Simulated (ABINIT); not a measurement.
# A GW chain in ABINIT: MgTe (F-43m), part 2 of 2

Wanted: ground state, empty states, screening and self-energy for MgTe (F-43m).

ABINIT 10.8.3; PBE and many-body steps on it, plane waves. Known limits of the many-body steps: not at the basis limit; screening head approximate.

So far. Step 2 (Ground state): The gap is direct, at Γ. Step 3 (Bands along the symmetry lines): The gap is 2.144 eV, as in the run before at this level.

## (4) Empty states on the mesh, 4×4×4 mesh, 110 bands

Level of this step: DFT, PBE with spin-orbit coupling, plane waves, norm-conserving pseudopotentials (ABINIT).

The sums over transitions need many empty states on a uniform mesh; this step solves for them.

File run.abi:

```
acell 3*1.0 Angstrom
rprim 
  0.000000000000 3.231998823900 3.231998823900
  3.231998823900 0.000000000000 3.231998823900
  3.231998823900 3.231998823900 0.000000000000
ntypat 2
znucl 12 52
natom 2
typat 1 2
xred 
  0.000000000000 0.000000000000 0.000000000000
  0.750000000000 0.750000000000 0.750000000000
pp_dirpath "pseudos"
pseudos "Mg.upf, Te.upf"
ecut 39
nspinor 2
ngkpt 4 4 4
nshiftk 1
shiftk 0 0 0
kptopt 1
chksymbreak 0
iscf -2
irdden 1
istwfk *1
nband 110
nbdbuf 10
tolwfr 1e-09
nstep 60
prtvol 0
indata_prefix "in"
outdata_prefix "out"
tmpdata_prefix "tmp"
```

Run with:

```
$ OMP_NUM_THREADS=1 mpirun -n 8 abinit run.abi > log
```

Numbers of over 12 decimals in the logs are rounded to 6 here.

The program printed:

```text
.Version 10.8.3 of ABINIT. v10.8.2 released Aug 2026.

 Symmetries : space group F-4 3 m (#216); Bravais cF (face-center cubic)
[... echo of the input left out ...]
== DATASET  1 ==================================================================
-   mpi_nproc: 8, omp_nthreads: 1 (-1 if OMP is not activated)

--- !DatasetInfo
iteration_state: {dtset: 1, }
dimensions: {natom: 2, nkpt: 8, mband: 110, nsppol: 1, nspinor: 2, nspden: 1, mpw: 5346, }
cutoff_energies: {ecut:  39.0, pawecutdg:  -1.0, }
electrons: {nelect:   3.40000000E+01, charge:   0.00000000E+00, occopt:   1.00000000E+00, tsmear:   1.00000000E-02, }

 Real(R)+Recip(G) space primitive vectors, cartesian coordinates (Bohr,Bohr^-1):
 R(1)=  0.0000000  6.1075926  6.1075926  G(1)= -0.0818653  0.0818653  0.0818653
 R(2)=  6.1075926  0.0000000  6.1075926  G(2)=  0.0818653 -0.0818653  0.0818653
 R(3)=  6.1075926  6.1075926  0.0000000  G(3)=  0.0818653  0.0818653 -0.0818653
 Unit cell volume ucvol=  4.5565924E+02 bohr^3
 Angles (23,13,12)=  6.00000000E+01  6.00000000E+01  6.00000000E+01 degrees

 getcut: wavevector=  0.0000  0.0000  0.0000  ngfft=  50  50  50
         ecut(hartree)=     39.000   => boxcut(ratio)=   2.05997

--- Pseudopotential description ------------------------------------------------
- Mg Generated using ONCVPSP code by D. R. Hamann
- 12.00000  10.00000  180419                  znucl, zion, pspdat
12 -101130 1 -1 1510                          pspcod,pspxc,lmax,lloc,mmax
     nproj     2     2     0     0
     spin-orbit psp
        nprojso     2     0     0
  pspatm : epsatm=    9.23082886
         --- l  ekb(1:nproj) -->
             0   -0.808337    2.250316
             1   -6.469007   -2.503128
  spin-orbit 1    0.014856    0.008372
 pspatm: atomic psp has been read  and splines computed

- Te Generated using ONCVPSP code by D. R. Hamann
- 52.00000  24.00000  180506                  znucl, zion, pspdat
12 -101130 2 -1 1324                          pspcod,pspxc,lmax,lloc,mmax
     nproj     2     4     2     0
     spin-orbit psp
        nprojso     4     4     0
  pspatm : epsatm=   29.25368682
         --- l  ekb(1:nproj) -->
             0   -0.390379    9.116819
             1    3.247198   -0.734078    0.001154   -0.000653
[...]
spin-orbit 1    0.640020   -0.070179    0.052920   -0.003021
  spin-orbit 2    0.069297    0.023186   -0.000392   -0.000053
 pspatm: atomic psp has been read  and splines computed

--------------------------------------------------------------------------------

================================================================================
 prteigrs : about to open file out_EIG
 Non-SCF case, kpt    1 (  0.00000  0.00000  0.00000), residuals and eigenvalues=
  4.91E-10  8.17E-10  1.94E-10  2.54E-10  3.27E-10  4.80E-10  5.54E-10  9.13E-10
  5.67E-10  7.99E-10  9.07E-11  9.60E-10  6.85E-11  7.67E-11  8.88E-11  9.04E-10
  1.01E-10  1.42E-10  1.05E-10  8.51E-10  5.82E-11  1.22E-10  1.16E-10  1.34E-10
[...]
9.84E-06  1.05E-04  3.88E-06  2.69E-05  7.25E-05  5.07E-04
 -5.6923E+00 -5.6923E+00 -4.1049E+00 -4.1049E+00 -3.7479E+00 -3.7479E+00
 -3.7479E+00 -3.7479E+00 -2.6601E+00 -2.6601E+00 -1.4458E+00 -1.4458E+00
[...]
1.3109E+00  1.3109E+00  1.3226E+00  1.3236E+00  1.3256E+00  1.3258E+00
  1.3262E+00  1.3269E+00
 prteigrs : prtvol=0 or 1, do not print more k-points.

--- !ResultsGS
iteration_state: {dtset: 1, }
comment   : Summary of ground state results
lattice_vectors:
- [  0.0000000,   6.1075926,   6.1075926, ]
- [  6.1075926,   0.0000000,   6.1075926, ]
- [  6.1075926,   6.1075926,   0.0000000, ]
lattice_lengths: [   8.63744,    8.63744,    8.63744, ]
lattice_angles: [ 60.000,  60.000,  60.000, ] # degrees, (23, 13, 12)
lattice_volume:   4.5565924E+02
convergence: {deltae:  0.000E+00, res2:  0.000E+00, residm:  9.959E-10, diffor:  0.000E+00, }
etotal    :  -3.40558141E+02
entropy   :   0.00000000E+00
fermie    :   1.11481139E-01
cartesian_stress_tensor: null
pressure_GPa: null
xred      :
- [  0.0000E+00,   0.0000E+00,   0.0000E+00, Mg]
- [  7.5000E-01,   7.5000E-01,   7.5000E-01, Te]
cartesian_forces: null
force_length_stats: {min: null, max: null, mean: null, }

 Integrated electronic density in atomic spheres:
 ------------------------------------------------
 Atom  Sphere_radius  Integrated_density
[...]
================================================================================

 ----iterations are completed or convergence reached----

 Mean square residual over all n,k,spin=   41.479E-11; max=  99.591E-11
 reduced coordinates (array xred) for    2 atoms
       0.000000000000      0.000000000000      0.000000000000
       0.750000000000      0.750000000000      0.750000000000

 cartesian coordinates (angstrom) at end:
    1      0.000000     0.000000     0.000000
    2      4.847998     4.847998     4.847998
 length scales=  1.889726125908  1.889726125908  1.889726125908 bohr
              =  1.000000000000  1.000000000000  1.000000000000 angstroms
 prteigrs : about to open file out_EIG
 Eigenvalues (hartree) for nkpt=   8  k points:
 kpt#   1, nband=110, wtk=  0.01563, kpt=  0.0000  0.0000  0.0000 (reduced coord)
[...]
1.25469    1.25469    1.25546    1.25546    1.25546    1.25546    1.28743    1.28743
   1.28743    1.28743    1.31088    1.31088    1.31088    1.31088    1.31088    1.31088
   1.32260    1.32361    1.32564    1.32582    1.32623    1.32694
 prteigrs : prtvol=0 or 1, do not print more k-points.

== END DATASET(S) ==============================================================
================================================================================

 -outvars: echo values of variables after computation  --------
            nband         110
             nkpt           8
          spgroup         216
 [... the other variables as echoed above ...]

 Calculation completed.
```

Wall time 50 s (8 MPI ranks of Arm Neoverse V1, shared host); peak memory 0.8 GiB.

Numbers from this step:

| Item | Value |
| --- | --- |
| gap | 2.144 eV |
| k of the valence top | 0, 0, 0 |
| k of the conduction bottom | 0, 0, 0 |
| least direct gap | 2.144 eV |
| k points computed | 8 |
| lowest point of the top converged band, above the valence top | 30.10 eV |

On this mesh the gap is 2.144 eV.

## (5) Screening, 4×4×4 mesh, 100 bands, screening to 98 eV

The RPA dielectric matrix is built and inverted for each q.

This step: RPA screening on PBE with spin-orbit coupling, plane waves, norm-conserving pseudopotentials.

Changes to run.abi since step 4:

```diff
@@ -21,10 +21,11 @@
 chksymbreak 0
-iscf -2
-irdden 1
 istwfk *1
-nband 110
-nbdbuf 10
-tolwfr 1e-09
-nstep 60
-prtvol 0
+occopt 1
+irdwfk 1
+optdriver 3
+nband 100
+ecuteps 3.6
+inclvkb 0
+awtr 1
+symchi 1
 indata_prefix "in"
```

The program printed:

```text
.Version 10.8.3 of ABINIT. v10.8.2 released Aug 2026.

 Symmetries : space group F-4 3 m (#216); Bravais cF (face-center cubic)
[... echo of the input left out ...]
== DATASET  1 ==================================================================
-   mpi_nproc: 8, omp_nthreads: 1 (-1 if OMP is not activated)

--- !DatasetInfo
iteration_state: {dtset: 1, }
dimensions: {natom: 2, nkpt: 8, mband: 100, nsppol: 1, nspinor: 2, nspden: 1, mpw: 5346, }
cutoff_energies: {ecut:  39.0, pawecutdg:  -1.0, }
electrons: {nelect:   3.40000000E+01, charge:   0.00000000E+00, occopt:   1.00000000E+00, tsmear:   1.00000000E-02, }

 SCREENING: Calculation of the susceptibility and dielectric matrices

 Based on a program developped by R.W. Godby, V. Olevano, G. Onida, and L. Reining.
 Incorporated in ABINIT by V. Olevano, G.-M. Rignanese, and M. Torrent.
.Using double precision arithmetic ; gwpc =  8

[... cell and pseudopotentials left out ...]
--------------------------------------------------------------------------------

 ==== K-mesh for the wavefunctions ====
 Number of points in the irreducible wedge :     8
[... list of points left out ...]
 Together with 24 symmetry operations and time-reversal symmetry
 yields    64 points in the full Brillouin Zone.

 ==== Q-mesh for the screening function ====
 Number of points in the irreducible wedge :     8
[... list of points left out ...]
 Together with 24 symmetry operations and time-reversal symmetry
 yields    64 points in the full Brillouin Zone.

 setmesh: FFT mesh size selected  =    32x   32x   32
          total number of points  =        32768

 vcoul_init : cutoff-mode = AUXILIARY_FUNCTION
 q-points for optical limit:   1
     1)      0.000010    0.000020    0.000030

- screening: taking advantage of time-reversal symmetry
- Maximum band index for partially occupied states nbvw = 34
- Remaining bands to be divided among processors   nbcw = 66
- Number of bands treated by each node ~8

 Number of electrons calculated from density =   34.0000; Expected =   34.0000
 average of density, n =  0.074617
 r_s =    1.4735
 omega_plasma =   26.3497 [eV]

 calculating chi0 at frequencies [eV] :
  1    0.000000E+00    0.000000E+00
  2    0.000000E+00    2.634966E+01

--------------------------------------------------------------------------------
  q-point number  1        q = ( 0.000000, 0.000000, 0.000000) [r.l.u.]
--------------------------------------------------------------------------------
[... chi0 elements left out ...]
 For q-point:  0.000010 0.000020 0.000030
  dielectric constant =   6.6434
  dielectric constant without local fields =   7.8540

  Average fulfillment of the sum rule on Im[epsilon] for q-point    1 :     26.51  [%]
[... wings left out ...]
  q-point number  2        q = ( 0.250000, 0.000000, 0.000000) [r.l.u.]
--------------------------------------------------------------------------------
[... chi0 elements left out ...]
  Average fulfillment of the sum rule on Im[epsilon] for q-point    2 :     34.97  [%]

 [... 6 further q-points ...]
```

It took 81 s on 8 MPI ranks; peak memory 3.7 GiB; 11 min of CPU time.

Numbers from this step:

```
ε∞ with local fields, on this mesh, along the program's q direction : 6.643
the same without local fields                                       : 7.854
plasma frequency                                                    : 26.35 eV
plane waves in the screening matrix                                 : 169
```

Local fields lower ε∞ by 15 %.

## (6) Self-energy, 4×4×4 mesh, 100 bands, screening to 98 eV

The self-energy is evaluated for the states that the input lists, and the levels follow from it, in one-shot runs by the linearised quasiparticle equation.

This step: G0W0 on PBE with spin-orbit coupling, plane waves, norm-conserving pseudopotentials.

Changes to run.abi since step 5:

```diff
@@ -24,8 +24,15 @@
 irdwfk 1
-optdriver 3
+optdriver 4
 nband 100
+gwcalctyp 0
+ecutsigx 39
+symsigma 0
+nkptgw 1
+kptgw 
+  0.0000000000 0.0000000000 0.0000000000
+bdgw 
+  31 42
 ecuteps 3.6
-inclvkb 0
-awtr 1
-symchi 1
+irdscr 1
+ppmodel 1
 indata_prefix "in"
```

The program printed:

```text
.Version 10.8.3 of ABINIT. v10.8.2 released Aug 2026.

 Symmetries : space group F-4 3 m (#216); Bravais cF (face-center cubic)
[... echo of the input left out ...]
== DATASET  1 ==================================================================
-   mpi_nproc: 8, omp_nthreads: 1 (-1 if OMP is not activated)

--- !DatasetInfo
iteration_state: {dtset: 1, }
dimensions: {natom: 2, nkpt: 8, mband: 100, nsppol: 1, nspinor: 2, nspden: 1, mpw: 5346, }
cutoff_energies: {ecut:  39.0, pawecutdg:  -1.0, }
electrons: {nelect:   3.40000000E+01, charge:   0.00000000E+00, occopt:   1.00000000E+00, tsmear:   1.00000000E-02, }

 SIGMA: Calculation of the GW corrections

 Based on a program developped by R.W. Godby, V. Olevano, G. Onida, and L. Reining.
 Incorporated in ABINIT by V. Olevano, G.-M. Rignanese, and M. Torrent.
.Using double precision arithmetic ; gwpc =  8

[... cell and pseudopotentials left out ...]
--------------------------------------------------------------------------------

 ==== K-mesh for the wavefunctions ====
 Number of points in the irreducible wedge :     8
[... list of points left out ...]
 Together with 24 symmetry operations and time-reversal symmetry
 yields    64 points in the full Brillouin Zone.

 ==== Q-mesh for screening function ====
 Number of points in the irreducible wedge :     8
[... list of points left out ...]
 Together with 24 symmetry operations and time-reversal symmetry
 yields    64 points in the full Brillouin Zone.

 vcoul_init : cutoff-mode = AUXILIARY_FUNCTION
 q-points for optical limit:   1
     1)      0.000010    0.000020    0.000030
 setmesh: FFT mesh size selected  =    50x   50x   50
          total number of points  =       125000

 Number of electrons calculated from density =   34.0000; Expected =   34.0000
 average of density, n =  0.074617
 r_s =    1.4735
 omega_plasma =   26.3497 [eV]

 === KS Band Gaps ===
  >>>> For spin  1
   Minimum direct gap =   2.1441 [eV], located at k-point      :   0.0000  0.0000  0.0000
   Fundamental gap    =   2.1441 [eV], Top of valence bands at :   0.0000  0.0000  0.0000
                                       Bottom of conduction at :   0.0000  0.0000  0.0000
 SIGMA fundamental parameters:
 PLASMON POLE MODEL  1
 number of plane-waves for SigmaX                 5209
 number of plane-waves for SigmaC and W            169
 number of plane-waves for wavefunctions          5209
 number of bands                                   100
 number of independent spin polarizations            1
 number of spinorial components                      2
 number of k-points in IBZ                           8
 number of q-points in IBZ                           8
 number of symmetry operations                      24
 number of k-points in BZ                           64
 number of q-points in BZ                           64
 number of frequencies for dSigma/dE                 9
 frequency step for dSigma/dE [eV]                0.25
 number of omega for Sigma on real axis              0
 max omega for Sigma on real axis  [eV]           0.00
 zcut for avoiding poles [eV]                     0.10

 EPSILON^-1 parameters (SCR file):
 dimension of the eps^-1 matrix on file            169
 dimension of the eps^-1 matrix used               169
 number of plane-waves for wavefunctions          5209
 number of bands                                   100
 number of q-points in IBZ                           8
 number of frequencies                               2
 number of real frequencies                          1
 number of imag frequencies                          1

 matrix elements of self-energy operator (all in [eV])

 Perturbative Calculation

--- !SelfEnergy_ee
iteration_state: {dtset: 1, }
kpoint     : [   0.000,    0.000,    0.000, ]
spin       : 1
KS_gap     :    2.144
QP_gap     :    3.191
Delta_QP_KS:    1.047
data: !SigmaeeData |
     Band     E0 <VxcDFT>   SigX SigC(E0)      Z dSigC/dE  Sig(E)    E-E0       E
       31   3.034 -12.466 -14.663   1.695   0.794  -0.259 -12.865  -0.399   2.635
       32   3.034 -12.466 -14.658   1.693   0.794  -0.259 -12.863  -0.397   2.637
       33   3.034 -12.466 -14.676   1.699   0.794  -0.259 -12.872  -0.406   2.627
       34   3.034 -12.466 -14.654   1.692   0.794  -0.259 -12.861  -0.395   2.639
       35   5.178  -9.801  -6.038  -2.962   0.814  -0.228  -9.149   0.652   5.830
       36   5.178  -9.801  -6.037  -2.962   0.814  -0.228  -9.148   0.653   5.830
       37   8.229  -9.093  -4.697  -3.476   0.800  -0.251  -8.357   0.736   8.965
       38   8.229  -9.093  -4.695  -3.477   0.800  -0.250  -8.356   0.736   8.965
       39   8.229  -9.093  -4.696  -3.476   0.800  -0.251  -8.357   0.736   8.965
       40   8.229  -9.093  -4.696  -3.476   0.800  -0.250  -8.356   0.736   8.965
       41   8.229  -9.107  -4.726  -3.462   0.800  -0.251  -8.372   0.735   8.965
       42   8.229  -9.107  -4.726  -3.461   0.800  -0.251  -8.372   0.736   8.965

== END DATASET(S) ==============================================================
================================================================================

 -outvars: echo values of variables after computation  --------
           etotal      0.0000000000E+00
            nband         100
             nkpt           8
          spgroup         216
 [... the other variables as echoed above ...]

 Calculation completed.
```

Elapsed: 62 s, on 8 MPI ranks; peak memory 3 GiB; 8.3 min of CPU time.

Numbers from this step:

```
G0W0 gap on the points computed              : 3.191 eV
starting gap on the mesh                     : 2.144 eV
k of the valence top                         : 0, 0, 0
k of the conduction bottom                   : 0, 0, 0
Z at the valence top                         : 0.794
Z at the conduction bottom                   : 0.814
least direct G0W0 gap on the computed points : 3.191 eV
```

The gap on the mesh goes from 2.14 eV to 3.19 eV, a correction of +1.05 eV.

Limits: finite bands, cutoff and mesh; screening head approximate. v1 is the top filled band, c1 the lowest empty one. The levels before and after the correction (eV, zero at the valence-band top of each column):

```tsv
	conduction bottom	valence top
Kohn-Sham	2.14	0.00
G0W0	3.19	0.00
```

```tsv
	level	energy (eV)
Kohn-Sham	Γ v4-v3	0.000
Kohn-Sham	Γ v2	0.000
Kohn-Sham	Γ v1	0.000
Kohn-Sham	Γ c1-c2	2.144
Kohn-Sham	Γ c3-c8	5.195
G0W0	Γ v4-v3	-0.004
G0W0	Γ v2	-0.012
G0W0	Γ v1	0.000
G0W0	Γ c1-c2	3.191
G0W0	Γ c3-c8	6.326
```

## (7) Where the time went

Times are wall times on 8 MPI ranks of Arm Neoverse V1, shared host, good to a factor of about two.

```tsv
step	time	share	memory (GiB)
ground state	30 s	11 %	0.77
bands along the symmetry lines	48 s	18 %	0.78
empty states on the mesh	50 s	18 %	0.8
screening	81 s	30 %	3.7
self-energy	62 s	23 %	3.0
```

## (8) Results

```yaml
pbe_gap: 2.14 eV, direct
g0w0_gap_on_the_mesh: 3.19 eV
gw_settings: 4×4×4 mesh, 100 bands, screening to 98 eV, Godby-Needs plasmon pole
known_limits: not at the basis limit; screening head approximate
```

In words: G0W0 moves the gap on the mesh from 2.14 eV to 3.19 eV (+1.05 eV), with Z of 0.79 and 0.81 at the edges. Local fields lower the RPA ε∞ on this mesh from 7.85 to 6.64. Only 1 of the mesh's irreducible points was corrected, so a valley elsewhere could overtake. Bands and cutoff are finite, so the gap is not at the basis limit. The miss can reach some tenths of an eV and take either sign; the mesh is an error of its own. In the G0W0 run levels were corrected at 1 k point alone, so a gap called «on the mesh» is the least over those, and an edge elsewhere would be missed. The long-wavelength limit of the screening leaves out the non-local commutator, which shifts ε∞.

[Paths, hosts, dates, memory and timing lines, banners, echoed tables and standing remarks are left out of the program output.]

[Logs are printed without paths, hosts, clocks, repeated set-up lines and the standing remarks that a program may print on its own settings, such as how far it seeks lower states.]

[Runs of the session that timed out or met a known fault of the program may be left out.]

[Hosts, paths, dates, database ids (printed as entryN), source tags and the programs' standing remarks are cut or masked in the printed files.]

[G0W0 gaps are taken among the corrected bands and points alone; a level outside them can change the order at an edge.]

[Where the unnamed code stands beside ABINIT at settings called matched, ABINIT's density can come from a denser mesh and the files from another edition; pairs whose starting gaps differed by over 0.03 eV were left out, so agreement reads better than it is.]
